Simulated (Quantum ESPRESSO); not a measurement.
Records of electronic-structure calculations.

```
! title: NaI (Fm-3m): what a setting does to the phonons
! method: DFT LDA, scalar-relativistic, plane waves, PseudoDojo norm-conserving pseudopotentials
! program: Quantum ESPRESSO 7.5
! settings of one run: cutoff 88 Ry, 8×8×8 k-mesh, fixed occupations, response threshold 1.00e-18, field response on, q point (0, 0, 0)
! notes: Loose values of tr2_ph turn the lowest mode imaginary, an artefact that vanishes at the tightest setting. These are harmonic frequencies at zero temperature: anharmonic shifts and linewidths and thermal expansion are left out. Spin-orbit coupling is left out, which can matter for the heavy elements here.
! space group after relaxation: Fm-3m
! volume per atom: 30.7 Å³
! gap on the k-mesh: 3.61 eV
! highest optical zone-centre mode (no LO-TO term): 130.3 cm⁻¹
! highest mode moved by the LO-TO term: 180.0 cm⁻¹
! mean high-frequency dielectric constant: 3.64
! largest Born charge in size (third of the trace): 1.17 e
! mean static dielectric constant: 6.95
! imaginary optical modes at the zone centre (no q mesh in this session): none
! shift between the two tightest values of ecutwfc: 0.26 cm⁻¹
! shift between the two tightest values of k divisions: 0.010 cm⁻¹
! shift between the two tightest values of ecutrho/ecutwfc: 0 cm⁻¹
! shift between the two tightest values of conv_thr: 0.27 cm⁻¹
! shift between the two tightest values of tr2_ph: 0 cm⁻¹
! cheapest settings within 5 cm⁻¹ each: 31 Ry, 3×3×3 k-points, tr2_ph 1e-12
CELL_PARAMETERS angstrom
-3.13115 0.00000 3.13115
0.00000 3.13115 3.13115
-3.13115 3.13115 0.00000
ATOMIC_POSITIONS crystal
Na 0.00000 0.00000 0.00000
I 0.50000 0.50000 0.50000
```

Wall times in the study that this comes from, which may hold more runs than are used here (LDA, NaI, 2 atoms), on shared hosts:

| program | run | k-mesh | cutoff | hardware | runs | wall time |
| --- | --- | --- | --- | --- | --- | --- |
| Quantum ESPRESSO's pw.x | SCF | 2×2×2 to 12×12×12 | 31 Ry to 110 Ry | 8 MPI ranks of Intel Xeon at 2.70GHz | 24 | 1.6 to 19 s each |
| Quantum ESPRESSO's pw.x | cell relaxation | 8×8×8 | 88 Ry | 8 MPI ranks of Intel Xeon at 2.70GHz | 1 | 60 s |
| Quantum ESPRESSO's ph.x | phonons by linear response | 3×3×3 to 12×12×12 | 31 Ry to 110 Ry | 8 MPI ranks of Intel Xeon at 2.70GHz | 18 | 4.5 s to 5.8 min each |
| Quantum ESPRESSO's dynmat.x | zone-centre modes, IR and Raman | 8×8×8 | 88 Ry | 1 thread of Intel Xeon at 2.70GHz | 2 | 0.64 to 0.69 s each |
| Quantum ESPRESSO's ph.x | phonons by linear response (altered settings) | 2×2×2 to 8×8×8 | 31 Ry to 88 Ry | 8 MPI ranks of Intel Xeon at 2.70GHz | 14 | 26 s to 1.9 min each |

Each time is that of one step. Some steps read the files of earlier runs, which need not all be listed here.

[Host names and launcher messages were left out of these logs when they were recorded.]

[Logs are printed without paths, hosts, clocks, repeated set-up lines and the standing remarks that a program may print on its own settings, such as how far it seeks lower states.]

[Hosts, paths, dates, database ids (printed as entryN), source tags and the programs' standing remarks are cut or masked in the printed files.]
